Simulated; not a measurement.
# Pb_Ga (−1) in a 72-atom cell of GaN (P6_3mc), part 2 of 2

How does the lattice of GaN (P6_3mc) respond to Pb_Ga at charge −1, and which states lie at the filling edge? The model is a cell of 72 host atoms with 1 Ga taken out and 1 Pb put in.

Plane-wave PAW DFT, r2SCAN; relaxation and single points of a defect supercell at fixed charge in a uniform background.

So far: Set-up; Relaxing the atoms, r2SCAN.

## 2. Relaxing the atoms, r2SCAN (continued)

Level of this step: plane-wave PAW DFT, r2SCAN; relaxation of all atoms of a defect supercell at fixed charge in a uniform background; PAW set soft_1.

The steps of the relaxation:

| step | energy less that of the first step (eV) | largest force component (eV/Å) |
| --- | --- | --- |
| 1 | 0.0000 | 7.2555 |
| 2 | -4.0107 | 3.1313 |
| 3 | -5.5464 | 1.5935 |
| 4 | -5.8267 | 0.4308 |
| 5 | -5.8641 | 0.3485 |
| 6 | -5.8799 | 0.1261 |
| 7 | -5.8884 | 0.1193 |
| 8 | -5.8882 | 0.1682 |
| 9 | -5.8884 | 0.1194 |
| 10 | -5.8882 | 0.1687 |
| 11 | -5.8900 | 0.0116 |

Relaxation steps 8, 10 were tried and not accepted.

The atoms that moved most (Å, from the sites as typed, ahead of the random displacement, the mean shift of all atoms taken out):

| atom | dx | dy | dz | length |
| --- | --- | --- | --- | --- |
| N40 | 0.002 | -0.001 | 0.764 | 0.764 |
| N11 | -0.208 | -0.118 | -0.166 | 0.291 |
| N43 | -0.002 | 0.234 | -0.164 | 0.286 |
| N35 | 0.190 | -0.109 | -0.163 | 0.273 |
| Ga38 | -0.003 | 0.002 | -0.189 | 0.189 |
| Pb34 | -0.009 | 0.002 | 0.153 | 0.153 |
| N47 | -0.005 | 0.104 | 0.097 | 0.142 |
| N15 | -0.092 | -0.048 | 0.097 | 0.142 |

The largest force component ends at 0.0116 eV/Å, within the tolerance of 0.02 eV/Å. The energy fell by 5.89 eV, counted from the randomly displaced start.

Neighbours of Pb34 at the end:

| atom | distance (Å) |
| --- | --- |
| N35 | 2.275 |
| N43 | 2.280 |
| N11 | 2.281 |
| N40 | 2.565 |
| Ga13 | 3.165 |
| Ga45 | 3.168 |
| Ga37 | 3.172 |
| Ga2 | 3.197 |
| Ga10 | 3.197 |
| Ga42 | 3.200 |
| Ga66 | 3.201 |
| Ga26 | 3.204 |
| Ga58 | 3.207 |

## 3. Single point

Defect states can disperse in a cell of this size, so the energy is taken again at a 2×2×2 shifted mesh, on the relaxed structure. This run also reports how far each state near the gap is spread.

The sampling is now a 2×2×2 shifted mesh.

qm1.point/input.yaml reads:

```yaml
crystal:
  checkpoint: "../qm1.relax.run"
  host: checkpoint
total_charge: -1
basis:
  ecutwfc: 500
  xc_grid: 2
hamiltonian:
  xc: r2scan
  pseudopotentials: { kind: paw, paw: { folder: soft_1 } }
kpoints:
  mp_grid: { grid: [2, 2, 2], shift: [0.5, 0.5, 0.5] }
scf:
  occupations: { method: fermi_dirac, width: 0.01 }
  max_iter: 100
output:
  forces: true
  eigenvalues: true
  charged_corrections:
    epsilon: [5.83, 5.83, 6.02]
    static_epsilon: [10.1, 10.1, 11.19]
    defect_position: [0.444444, 0.555556, 0.499553]
  eigenstates: { localisation: true }
  populations: true
  band_densities: [{ bands: [v1, v1] }, { bands: [c1, c1] }]
  write_density: true
  write_potential: true
  volumetric_format: npy
  elf: true
checkpoint:
  read: "../qm1.relax.run"
  write: "../qm1.point.run"
  compress: false
  write_wavefunctions: false
  write_every: 100000
```

Run with:

```console
dft run input.yaml --threads 4 --pin off --max-ram 15073MiB --backend cpu --events-out ev --progress --plain --runs-dir out
```

Numbers of over 12 decimals in the logs are rounded to 6 here.

Log:

```text
[...]
crystal.checkpoint: the structure is that of <dir>, a `relax` run, at its step 11: its result, under r2scan at a charge of -1 e; 72 atoms read, 0 with a starting moment; crystal.structure_sha256 for this input is
[...]
Crystal: 72 atoms, lattice volume = 818.845 Å³
Basis set: ecut = 500 eV, 20899 PW (Γ), exchange–correlation on 144×144×160 points (8 copies of the dense FFT grid, shifted against one another)
Bands: 397, of which v1, the nominal top of the filled ones, is band 325 counted from 1 (324 counted from 0)
Symmetry: 1 space group operations
[...]
k-points: 4 of 8 (time reversal used)
[...]
Stability of the state it starts from, as read at its close in the unpolarized treatment: not read negative (Ritz values of 1 − χ₀K, real part plus size of imaginary part, from 1.0 to 1.3, by its mixing steps under no symmetry)
[...]
SCF iter   8: F=-158465.813937 eV  HF=-158465.813937 eV  |F-HF|=1.34e-9  |Δ(HF+E_count)|=  7.86e-10  Δρ=9.35e-7  dr2=5.53e-9  dr2_τ=5.22e-10  ethr=1.54e-11  ⟨swp⟩=8.5  Hψ=8744  notcnv=0
SCF 1 converged in 8 iterations: F = -158465.813937 eV  dr2 = 5.53e-9
[...]
SCF converged after 8 iterations
Free energy (F): -158465.813937 eV
[...]
Internal energy: -158465.813937 eV  (E = F + TS)
E sigma→0 (E₀):  -158465.813937 eV
Fermi energy:    12.296772 eV
[...]
--- Forces (eV/Å), atoms counted from 1 ---
  atom   1  Ga    -0.01516445    -0.00510935    -0.00911038
  atom   2  Ga    -0.02719213    -0.04191191    -0.00847449
  [... 8 atoms left out ...]
  atom  11  N      0.06185522     0.03094678     0.02692194
  [... 14 atoms left out ...]
  atom  26  Ga     0.01658134    -0.02533174     0.00832636
  [... 7 atoms left out ...]
  atom  34  Pb    -0.01237626     0.01729437    -0.01975291
  atom  35  N      0.01297128    -0.01668653     0.02712874
  [... 4 atoms left out ...]
  atom  40  N     -0.02607343     0.02055638     0.05599484
  [... 1 atom left out ...]
  atom  42  Ga     0.00065491    -0.00943439     0.00737967
  atom  43  N      0.00606188    -0.05975927     0.02812946
  [... 14 atoms left out ...]
  atom  58  Ga     0.02866827     0.00007290     0.00799022
  [... 7 atoms left out ...]
  atom  66  Ga     0.01853362     0.03838339    -0.00981175
  [... 6 atoms left out ...]
  max |Σ_I F_I| component: 5.83e-3 eV/Å
[...]
F Makov-Payne    = n/a  (the rows are of the electrons' constant alone; dft place-levels tells what screens the charge)
[...]
--- Band table (eV) ---
[...]
[... further k-points left out ...]
--- Löwdin populations: 72 sites ---
  site symbol       q [e]
     0     Ga     12.1577
     1     Ga     12.1759
  [... 8 atoms left out ...]
    10      N      5.8558
  [... 14 atoms left out ...]
    25     Ga     12.1753
  [... 7 atoms left out ...]
    33     Pb     13.1039
    34      N      5.8555
  [... 4 atoms left out ...]
    39      N      5.8783
  [... 1 atom left out ...]
    41     Ga     12.1752
    42      N      5.8555
  [... 14 atoms left out ...]
    57     Ga     12.1751
  [... 7 atoms left out ...]
    65     Ga     12.1758
  [... 6 atoms left out ...]
  spilling = 0.001875 (of n_electrons = 650.000000)
--- Band densities, each state counted as filled ---
  window                                       electrons  max residual (eV)  cut levels
  bands: [v1, v1]                               2.000000             2.1e-9           0
  bands: [c1, c1]                               2.000000             2.0e-4           0
```

Wall time 3.1 min (4 threads of Arm Neoverse V2, shared host); peak memory 7.2 GiB.

The column dr2 measures how far the density is from self-consistency, as an energy; F and HF (Harris–Foulkes) agree once it is small.

Under r2SCAN at a 2×2×2 shifted mesh the largest force component on this structure is 0.06 eV/Å.

States next to the filling edge at the first k-point, on the run's own zero (eigenstates.tsv). The participation number counts the atoms that a state is spread over, of 72; bands count from 0.

```
spin  band  energy (eV)  occupation  participation  largest share on  share
both   319        9.169        2.00           36.7               N11   0.07
both   320        9.198        2.00           36.2               N40   0.07
both   321        9.265        2.00           31.3               N40   0.09
both   322        9.466        2.00           28.0               N40   0.11
both   323        9.494        2.00           32.5               N35   0.08
both   324       11.530        2.00            7.5               N40   0.23
both   325       13.553        0.00           63.3              Pb34   0.03
both   326       14.118        0.00           39.0              Pb34   0.09
both   327       14.219        0.00           39.3              Pb34   0.10
both   328       14.551        0.00           65.0              Pb34   0.03
both   329       14.669        0.00           59.1              Pb34   0.04
```

Under r2SCAN at the first k-point of a 2×2×2 shifted mesh, the highest filled state is spread over 7 of 72 atoms, and the lowest empty one, 2.02 eV above it, is spread over 63 of 72 atoms.

Valence electrons by atom (Löwdin), nearest atoms first, with the excess over far atoms of the same element, which can also hold differences between inequivalent host sites (the log counts sites from 0):

```
atom  distance from the centre (Å)  electrons  excess
Pb34                          0.16     13.104       -
 N35                          2.21      5.855   0.025
 N43                          2.22      5.855   0.025
 N11                          2.23      5.856   0.025
 N40                          2.72      5.878   0.047
Ga66                          3.19     12.176   0.020
Ga58                          3.19     12.175   0.019
Ga26                          3.20     12.175   0.019
```

Smooth density of the highest filled band in the ac plane at fractional y = 0.556, through the centre, with atoms of Ga and N and Pb within 0.45 Å of it.

Ten even steps from '0' (-0.15 Å⁻³) to '9' (0.63 Å⁻³), each cell a mean:
```
111111111112221111111111111
111111111122221111111111111
111111111222222111111111111
111111111223432211111111111
111111111225842111111111111
111111111124622111111111111
111111111237942211111111111
111111111222322111111111111
111111112222222211111111111
111111122222222221111111111
111111122221122221111111111
111111112220012221111111111
111111121222222212111111111
111111222122222122111111111
111111122112211121111111111
111111111111111111111111111
111111111111111111111111111
111111111111111111111111111
112221111111111111112211111
111211111111211111112211111
111111111112211111111111111
111111111111111111111111111
111111111111111111111111111
111111111112211111111111111
```
Columns run along a (9.5 Å), rows up along c (10.4 Å). Atoms in or near the plane, at fractional coordinates: Ga at (0.11, 0.50), N at (0.11, 0.19), Ga at (0.11, 0.00), N at (0.11, 0.69), Pb at (0.44, 0.51), N at (0.44, 0.18), Ga at (0.44, 0.98), N at (0.44, 0.76), Ga at (0.78, 0.50), N at (0.78, 0.19), Ga at (0.78, 0.00), N at (0.78, 0.69).

Smooth density of the lowest empty band in the ac plane at fractional y = 0.556, through the centre, with atoms of Ga and N and Pb within 0.45 Å of it.

Ten even steps from '0' (-0.57 × 1e-2 Å⁻³) to '9' (3.49 × 1e-2 Å⁻³), each cell a mean:
```
111111111111111111111111111
111111111111111111111211111
111111111111111111111111111
111111111112221111111111111
211111111125642111111111222
112211121135652111112211222
126831111112221111125841122
138831111111111111125962111
123321111111111111113431111
111111111222222222111111111
221122112221122222221122211
110012111220012211211011111
111111111121122111111111111
111111111111111111111111111
111111111111111111111111111
111111111111111111111111111
111111122111111121111111122
111211122111111122111111122
125521111124531111113541111
137631111136852111124762111
123321111124431111113421111
111111111111111111111111111
211111111111111111111112212
110011111111111111111012111
```
Columns run along a (9.5 Å), rows up along c (10.4 Å). Atoms in or near the plane, at fractional coordinates: Ga at (0.11, 0.50), N at (0.11, 0.19), Ga at (0.11, 0.00), N at (0.11, 0.69), Pb at (0.44, 0.51), N at (0.44, 0.18), Ga at (0.44, 0.98), N at (0.44, 0.76), Ga at (0.78, 0.50), N at (0.78, 0.19), Ga at (0.78, 0.00), N at (0.78, 0.69).

Valence density in the ac plane at fractional y = 0.556, through the centre, with atoms of Ga and N and Pb within 0.45 Å of it. It is the smooth field of the valence electrons, not physical close to the nuclei.

Ten steps, logarithmic in the rise over the least value, from '0' (0 e/Å³) to '9' (32 e/Å³), each cell a mean:
```
137852111148962111136852111
112211111124531111112221111
000000000001110000000000011
000000000012211000000000000
000000000124432100000000000
112221111235542111112221111
134442111124432111134442111
134542100011211000135542100
123431000001110000123431000
012210000123331000012210000
024531000245653100024531000
148962000256653100148962100
137852111245542111137852111
112321111112321111112321111
000000000000000000000000010
000000000000000000000000000
000000000000000000000000000
112221111112211111112221111
134442111134432111134442111
135542100135542100134542100
124431000124431000123431000
012210000012210000012221000
025531000012320000024531000
149962100137852100148972100
```
Columns run along a (9.5 Å), rows up along c (10.4 Å). Atoms in or near the plane, at fractional coordinates: Ga at (0.11, 0.50), N at (0.11, 0.19), Ga at (0.11, 0.00), N at (0.11, 0.69), Pb at (0.44, 0.51), N at (0.44, 0.18), Ga at (0.44, 0.98), N at (0.44, 0.76), Ga at (0.78, 0.50), N at (0.78, 0.19), Ga at (0.78, 0.00), N at (0.78, 0.69).

From the caveats of place-levels on the r2SCAN run of this state at a 2×2×2 shifted mesh, each cut to its opening words:

- charge −1: it parts from the run at its places by a charge that spreads by about 1.8 Å along one vector (1.8 Å or more is wide), by its potential at epsilon [5.83, 5.83, [...]
- charge −1: its alignment with the host at atomic sites is doubtful: the mean over the far sites moves by +0.0638 eV from their farther parts to their nearer, more than [...]
- charge −1: its displacements don't fall off away from the defect: farther atoms stand 0.03 Å off the host's places

## 4. Summary of results

```yaml
charge: −1
total_moment: none, the run has no spin polarisation
energy_gained_in_the_first_finished_relaxation_of_this_state_as_set_up: 5.89 eV, from the randomly displaced start
largest_displacement_from_the_ideal_sites: 0.76 Å
neighbours_of_pb34: N 2.28, N 2.28, N 2.28, N 2.56, Ga 3.16, Ga 3.17, Ga 3.17, Ga 3.20, Ga 3.20, Ga 3.20, Ga 3.20, Ga 3.20, Ga 3.21 Å
move_of_pb34_off_its_site: 0.15 Å
highest_filled_state_at_the_first_k_point: spread over 7 of 72 atoms
lowest_empty_state_at_the_first_k_point: 2.02 eV above it, spread over 63 of 72 atoms
```

At charge −1 the cell relaxes by 5.89 eV from its start (a figure that depends in part on that start) in its first finished relaxation; after the last one (r2SCAN) atoms stand up to 0.76 Å from the ideal sites; at the first k-point the highest filled state is spread over 7 of 72 atoms and the lowest empty one lies 2.02 eV above it. place-levels (r2SCAN) holds charge −1 at 0 μB, and puts (0/−1) at 2.57 eV above the valence top, with a gap of 2.35 eV. The energy fell by 5.890 eV from the randomly displaced start; against the sites as typed, N40 ends farthest off, by 0.76 Å, once the mean shift is taken out. Against a neutral run at the same places, place-levels reads the difference in charge as wide (1.83 Å where it is widest against the cell, wide from 1.80 Å); the carrier so read can be that of either run. Limits: r2SCAN makes the gap too small and tends to spread out bound carriers; spin–orbit coupling, which can matter with heavy atoms, is left out.

[Logs are printed without paths, hosts, clocks, repeated set-up lines and the standing remarks that a program may print on its own settings, such as how far it seeks lower states.]

[Hosts, paths, dates, database ids (printed as entryN), source tags and the programs' standing remarks are cut or masked in the printed files.]

[A defect's name tells the site on which it was built; relaxed atoms can leave that site.]

[For some hosts the program warned that the k-mesh of the response run may be too coarse for force constants and the static dielectric constant; such warnings are not shown here.]
